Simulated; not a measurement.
# Quasiparticle gap of Mg2Ge (Fm-3m)

Wanted: the gap of Mg2Ge (Fm-3m) with a many-body correction, and the time that it takes.

Calculated with an electronic-structure code; PBE, then G0W0 on it, plane waves, PAW.

Report form: the programs' logs are mostly left out.

The database entry behind the starting cell differs from later determinations by our own check (0.1 to 0.3 % short, probably kX units), so it need not match the best structure at ambient conditions.

In doubt: masses and optical values from hybrid runs of this build are listed as unsure (in some of the runs), which bears on the screening that GW takes from such a start.

### 1. The structure

It takes space group Fm-3m (No. 225, cubic). Conventional cell: a = 6.378 Å, b = 6.378 Å, c = 6.378 Å, α = 90.00°, β = 90.00°, γ = 90.00°. Mg has 4 Ge at 2.76 Å nearest. Nearest to Ge lie 8 Mg at 2.76 Å. Farther neighbours are not listed.

The cell and positions come from the Crystallography Open Database and are kept as given unless a step says otherwise.

### 2. The PBE band structure

Levels along a band path and on the mesh show where this functional puts the band edges.

This step: DFT, PBE, plane waves, PAW; PAW set soft_1.

Input file input.yaml:

```yaml
crystal:
  lattice:
    - [0.0, 3.189, 3.189]
    - [3.189, 0.0, 3.189]
    - [3.189, 3.189, 0.0]
  atoms:
    - { symbol: Mg, position: [0.25, 0.25, 0.25] }
    - { symbol: Mg, position: [0.75, 0.75, 0.75] }
    - { symbol: Ge, position: [0.0, 0.0, 0.0] }
kpoints:
  mp_grid: { grid: [6, 6, 6] }
  band_path:
    path:
      - [[0.0, 0.0, 0.0], [0.5, 0.0, 0.5], [0.625, 0.25, 0.625]]
      - [[0.375, 0.375, 0.75], [0.0, 0.0, 0.0], [0.5, 0.5, 0.5], [0.5, 0.25, 0.75], [0.5, 0.0, 0.5]]
    npoints: 10
hamiltonian:
  xc: pbe
  pseudopotentials: { kind: paw, paw: { folder: soft_1 } }
scf:
  occupations: { method: fermi_dirac, width: 0.02 }
  n_extra_bands: 5
output:
  eigenvalues: true
```

The run is started by

```
> dft run input.yaml --threads 24 --pin off --max-ram 82944MiB --backend cuda --events-out ev --progress --plain --runs-dir out --devices 1 --max-vram 78GiB
```

It took 1.3 s on 1 × NVIDIA GB200 (shared by 2 runs) with 24 threads of Arm Neoverse V2, shared host; peak memory 1.1 GiB; 1.9 s of CPU time.

This step gave:

| Property | Result |
| --- | --- |
| filled bands | 17 |
| gap | 0.1388 eV |
| valence top at | Γ |
| conduction bottom at | X |
| least direct gap | 1.057 eV |

Over mesh and path the gap is 0.139 eV, from k = Γ to k = (0.500, 0.000, 0.500). The least direct gap found is 1.057 eV, at k = Γ.

The electronic bands at the labelled points (eV, zero at the top of the highest nominally filled band):

```
    point  band 14  band 15  band 16  band 17  band 18  band 19  band 20  band 21
        Γ    -9.76     0.00     0.00     0.00     1.06     2.82     2.82     2.82
  halfway    -9.09    -2.73    -1.29    -1.29     1.38     1.75     5.12     5.12
        X    -8.05    -4.54    -2.01    -2.01     0.14     0.55     7.91     7.91
  halfway    -8.04    -4.43    -2.66    -1.93     0.38     1.36     7.19     7.22
        U    -8.07    -4.10    -3.51    -1.68     0.71     3.13     6.05     6.09
jump to K    -8.07    -4.10    -3.51    -1.68     0.71     3.13     6.05     6.09
  halfway    -9.03    -3.16    -2.00    -0.40     2.29     3.61     3.67     3.71
        Γ    -9.76     0.00     0.00     0.00     1.06     2.82     2.82     2.82
  halfway    -9.26    -3.00    -0.45    -0.45     1.41     3.26     3.26     4.79
        L    -8.51    -4.86    -0.73    -0.73     1.02     2.76     2.76     4.83
  halfway    -8.29    -4.46    -2.60    -1.51     2.26     2.38     4.72     5.32
        W    -8.02    -3.68    -3.68    -2.71     2.78     3.74     3.79     3.79
  halfway    -8.03    -4.32    -2.72    -2.42     1.13     1.65     5.87     6.34
        X    -8.05    -4.54    -2.01    -2.01     0.14     0.55     7.91     7.91
```

### 3. One-shot GW

G0W0 replaces the xc potential by a self-energy built once from the orbitals of the start. Levels are corrected in the window of bands that the input names, at points of the mesh.

This step: G0W0 on PBE, plane waves, PAW; PAW set soft_1.

input.yaml, the sections that differ from step 2:

```yaml
kpoints:
  mp_grid: { grid: [4, 4, 4] }
scf:
  occupations: { method: fixed }
gw:
  n_empty_bands: 416
  ecut_chi: 200.0
  qp_bands: [v2, c2]
  qp_kpoints: band_edges
  screening: { model: contour_deformation }
# crystal, hamiltonian: as in step 2
# output: removed
```

Elapsed: 3.9 s, on 1 × NVIDIA GB200 (shared by 2 runs) with 24 threads; peak memory 1.5 GiB.

This step gave:

```yaml
bands_summed: 433
rpa_eps_infinity_on_this_mesh_eigenvalues: 37.81, 37.81, 37.81
plane_waves_in_the_screening_matrix: 411
q_points_in_the_mesh: 64
g0w0_gap_over_the_corrected_points: 0.5186 eV
k_of_the_valence_top: 0, 0, 0
k_of_the_conduction_bottom: 0, -0.5, -0.5
starting_gap_on_the_mesh: 0.1062 eV
z_at_the_valence_top: 0.7537
z_at_the_conduction_bottom: 0.7673
least_direct_g0w0_gap_over_the_corrected_points: 1.604 eV
```

Over 6 of 8 irreducible mesh points the G0W0 gap is 0.519 eV, from k = Γ to k = (0.000, -0.500, -0.500). The PBE gap of this run on the mesh is 0.106 eV. The two states that bound the G0W0 gap lie that far apart at the start, so the correction of the gap is 0.519 − 0.106 = +0.413 eV. The start of this run differs from the step before in mesh (6×6×6 and 4×4×4) and occupations.

Labels follow the order of the start: v1 is the top filled band, c1 the lowest empty one; levels that stay degenerate share a row, the window can cut a multiplet, doubted levels are not marked in this list, bands outside the window were not corrected, and the list may be a part of the corrected levels. Levels before and after the correction, in eV, zero at the valence-band top of each column:

```
           conduction bottom  valence top
Kohn-Sham               0.11         0.00
     G0W0               0.52         0.00
```

```
                         level  occupation  energy (eV)
Kohn-Sham              Γ v2-v1           2        0.000
Kohn-Sham                 Γ c1           0        1.051
Kohn-Sham                 Γ c2           0        2.788
Kohn-Sham  (0 -0.5 -0.5) v2-v1           2       -2.027
Kohn-Sham     (0 -0.5 -0.5) c1           0        0.106
Kohn-Sham     (0 -0.5 -0.5) c2           0        0.514
     G0W0              Γ v2-v1           2        0.000
     G0W0                 Γ c1           0        1.604
     G0W0                 Γ c2           0        3.326
     G0W0  (0 -0.5 -0.5) v2-v1           2       -2.033
     G0W0     (0 -0.5 -0.5) c1           0        0.519
     G0W0     (0 -0.5 -0.5) c2           0        1.053
```

The parts of the quasiparticle energy for the two states that bound the G0W0 gap, in eV on the run's own scale (QP = start + Σx + Σc − Vxc, with Σc at the quasiparticle energy):

```
             edge                        k  band  start       Σx      Σc      Vxc      Z     QP
      valence top                        Γ    16  6.937  −13.116   0.714  −11.803  0.754  6.338
conduction bottom  (0.000, -0.500, -0.500)    18  7.043   −5.080  −3.484   −8.377  0.767  6.856
```

### 4. Spin-orbit coupling

This run has two-component orbitals with spin-orbit coupling.

This step: DFT, PBE with spin-orbit coupling, plane waves, PAW; PAW set soft_1.

Input file input.yaml:

```yaml
crystal:
  lattice:
    - [0.0, 3.189, 3.189]
    - [3.189, 0.0, 3.189]
    - [3.189, 3.189, 0.0]
  atoms:
    - { symbol: Mg, position: [0.25, 0.25, 0.25] }
    - { symbol: Mg, position: [0.75, 0.75, 0.75] }
    - { symbol: Ge, position: [0.0, 0.0, 0.0] }
kpoints:
  mp_grid: { grid: [6, 6, 6] }
  band_path:
    path:
      - [0.0, 0.0, 0.0]
      - [0.5, 0.0, 0.5]
      - [0.625, 0.25, 0.625]
      - [0.375, 0.375, 0.75]
      - [0.5, 0.5, 0.5]
      - [0.5, 0.25, 0.75]
    npoints: 1
hamiltonian:
  xc: pbe
  pseudopotentials: { kind: paw_fr, paw: { folder: soft_1 } }
scf:
  occupations: { method: fermi_dirac, width: 0.02 }
  n_extra_bands: 10
magnetization:
  noncollinear: true
  spin_orbit: true
output:
  eigenvalues: true
```

Elapsed: 2.3 s, on 1 × NVIDIA GB200 (shared by 2 runs) with 24 threads; peak memory 1.1 GiB; 4.2 s of CPU time.

This step gave:

| Item | Value |
| --- | --- |
| gap | 0.07594 eV |
| valence top at | Γ |
| conduction bottom at | X |
| least direct gap | 0.9945 eV |

Over mesh and listed points the gap is 0.076 eV, from k = Γ to k = (0.500, 0.000, 0.500). The least direct gap found is 0.994 eV, at k = Γ. A gap this narrow can be one between bands that have crossed; their order was not checked. It is no wider than five times the smearing of 0.02 eV. PBE+SOC against PBE: 0.076 − 0.139 = −0.063 eV, with the same mesh, set of files (read in its fully relativistic form for the spin-orbit run) and cutoff, and both edges at the same k points. The spin-orbit run sees mesh and listed points alone, so its gap is an upper bound: the coupling can move an edge off these points, and the change over the zone, its sign included where it is small, is not known. The order of the bands was not checked, so with a gap cut this far they may have crossed.

### 5. Side by side

Each gap is the least one over the points named; times are wall times on shared hosts, not benchmarks. A G0W0 time includes the run's own self-consistent start. Runs with listed points see these and the mesh alone, so an edge that moves elsewhere is missed. Rows marked * are further runs, not shown as steps, whose inputs differ from the G0W0 step on the same start in the columns given; solver thresholds can differ too. Symmetry makes (0.500, 0.000, 0.500) and (0.000, -0.500, -0.500) one point.

```
    level   mesh       files, cutoff    bands summed, screening                          points  gap (eV)  valence top        conduction bottom  least direct gap (eV)   time
      PBE  6×6×6  soft_1 PAW, 420 eV                          -                   mesh and path     0.139            Γ    (0.500, 0.000, 0.500)                  1.057  1.3 s
  PBE+SOC  6×6×6  soft_1 PAW, 420 eV                          -          mesh and listed points     0.076            Γ    (0.500, 0.000, 0.500)                  0.994  2.3 s
G0W0@PBE*  4×4×4  soft_1 PAW, 420 eV                  85, 60 eV  6 of 8 irreducible mesh points     0.289            Γ  (0.000, -0.500, -0.500)                  1.663  2.4 s
G0W0@PBE*  4×4×4  soft_1 PAW, 420 eV                210, 120 eV  6 of 8 irreducible mesh points     0.456            Γ  (0.000, -0.500, -0.500)                  1.665  2.6 s
 G0W0@PBE  4×4×4  soft_1 PAW, 420 eV                433, 200 eV  6 of 8 irreducible mesh points     0.519            Γ  (0.000, -0.500, -0.500)                  1.604  3.9 s
G0W0@PBE*  4×4×4  soft_1 PAW, 420 eV  210, 120 eV, plasmon pole  6 of 8 irreducible mesh points     0.430            Γ  (0.000, -0.500, -0.500)                  1.698  3.2 s
```

### 6. Results

```yaml
pbe_gap_over_mesh_and_path: 0.139 eV, from k = Γ to k = (0.500, 0.000, 0.500)
g0w0_pbe_gap_over_6_of_8_irreducible_mesh_points: 0.519 eV, from k = Γ to k = (0.000, -0.500, -0.500)
pbe_soc_gap_over_mesh_and_listed_points: 0.076 eV
estimated_limit_in_bands_and_cutoff_on_this_mesh: 0.578 eV
gw_settings: 4×4×4 mesh, 416 empty bands, screening to 200 eV, PAW set soft_1 files
known_limits: finite bands, screening cutoff and k mesh; no spin-orbit coupling in G0W0; large ε∞ on the G0W0 mesh
```

In words: Over 6 of 8 irreducible mesh points the G0W0 gap is 0.519 eV, from k = Γ to k = (0.000, -0.500, -0.500). The PBE gap of this run on the mesh is 0.106 eV. The two states that bound the G0W0 gap lie that far apart at the start, so the correction of the gap is 0.519 − 0.106 = +0.413 eV. The valence state moves by 6.338 − 6.937 = −0.599 eV and the conduction state by 6.856 − 7.043 = −0.187 eV, on the run's own scale; with 85 bands the edge states move by −0.227 and −0.043 eV, so the split between the edges depends on the bands and cutoff. Both edges that PBE shows over mesh and path lie at k points where levels were corrected. Levels at other points were not corrected, so a lower G0W0 gap elsewhere in the zone is not ruled out. From 85 bands and 60 eV to 433 bands and 200 eV the gap moves by 0.519 − 0.289 = +0.230 eV (rung by rung 0.289, 0.456, 0.519 eV); bands and screening cutoff rise together, so their parts are not told apart. A line in one over the bands through the two highest rungs gives 0.519 + (0.519 − 0.456) × 210 / (433 − 210) = 0.578 eV, and through the pair below 0.456 + (0.456 − 0.289) × 85 / (210 − 85) = 0.570 eV. The two agree within 0.03 eV and the same two states bound the gap in each rung, so 0.578 eV is taken as an estimate of the limit on this mesh. With the plasmon pole model in place of the contour deformation model and all else as in the G0W0@PBE row with 210 bands, the gap differs by 0.430 − 0.456 = −0.026 eV. G0W0 on other starts in this series, not shown as steps and not all at these settings: 0.636 eV on HSE06 (4×4×4, soft_1 PAW, 210 bands, 120 eV) and 0.783 eV on PBE0 (4×4×4, soft_1 PAW, 210 bands, 120 eV). PBE+SOC against PBE: 0.076 − 0.139 = −0.063 eV, with the same mesh, set of files (read in its fully relativistic form for the spin-orbit run) and cutoff, and both edges at the same k points. The spin-orbit run sees mesh and listed points alone, so its gap is an upper bound: the coupling can move an edge off these points, and the change over the zone, its sign included where it is small, is not known. The order of the bands was not checked, so with a gap cut this far they may have crossed. What spin-orbit coupling does to the G0W0 levels was not computed, so no sum with the G0W0 gap is formed. The G0W0 runs are scalar-relativistic. The largest eigenvalue of the RPA ε∞ is large: 38 in G0W0@PBE (4×4×4, 433 bands), 38 in G0W0@PBE (4×4×4, 85 bands), 38 in G0W0@PBE (4×4×4, 210 bands) and 38 in G0W0@PBE (4×4×4, 210 bands). A perturbation-theory run of this series on PBE, not shown as a step (6×6×6 (response on 512 points) mesh, soft_1 PAW), gives 16.4, so a mesh with so large a value overstates the long-range screening, which bears on the G0W0 gap by an amount not known here. No pair of G0W0 runs that differ in the mesh alone is shown (4×4×4 is a supercell whose nearest images lie 18 Å apart), so the error from the mesh is not known here. G0W0@PBE runs of this series with other atomic data on the same mesh, not shown as steps, give 0.459 eV (hard PAW, 820 eV, 210 bands, screening to 120 eV; the table's row with the same empty bands and screening cutoff has 0.456 eV); where bands and cutoffs differ too, the part of the files is not isolated.

[Paths, hosts, dates, memory and timing lines, banners, echoed tables and standing remarks are left out of the program output.]

[Logs are printed without paths, hosts, clocks, repeated set-up lines and the standing remarks that a program may print on its own settings, such as how far it seeks lower states.]

[Runs of the session that timed out or met a known fault of the program may be left out.]

[Cells called generated may have been cut or substituted from an entry of the Crystallography Open Database or the Materials Project.]

[Hosts, paths, dates, database ids (printed as entryN), source tags and the programs' standing remarks are cut or masked in the printed files.]

[Where an RPA ε∞ is given, it is that of the G0W0 mesh and is not shown converged in it. Names of k-points follow the symmetry that the program found, which can be lower than the space group named. Band edges on a path are those of the sampled points; other points can move an edge, and change direct to indirect where valleys lie close.]

[Hybrid gaps are those of their k-mesh and are not shown converged in it.]
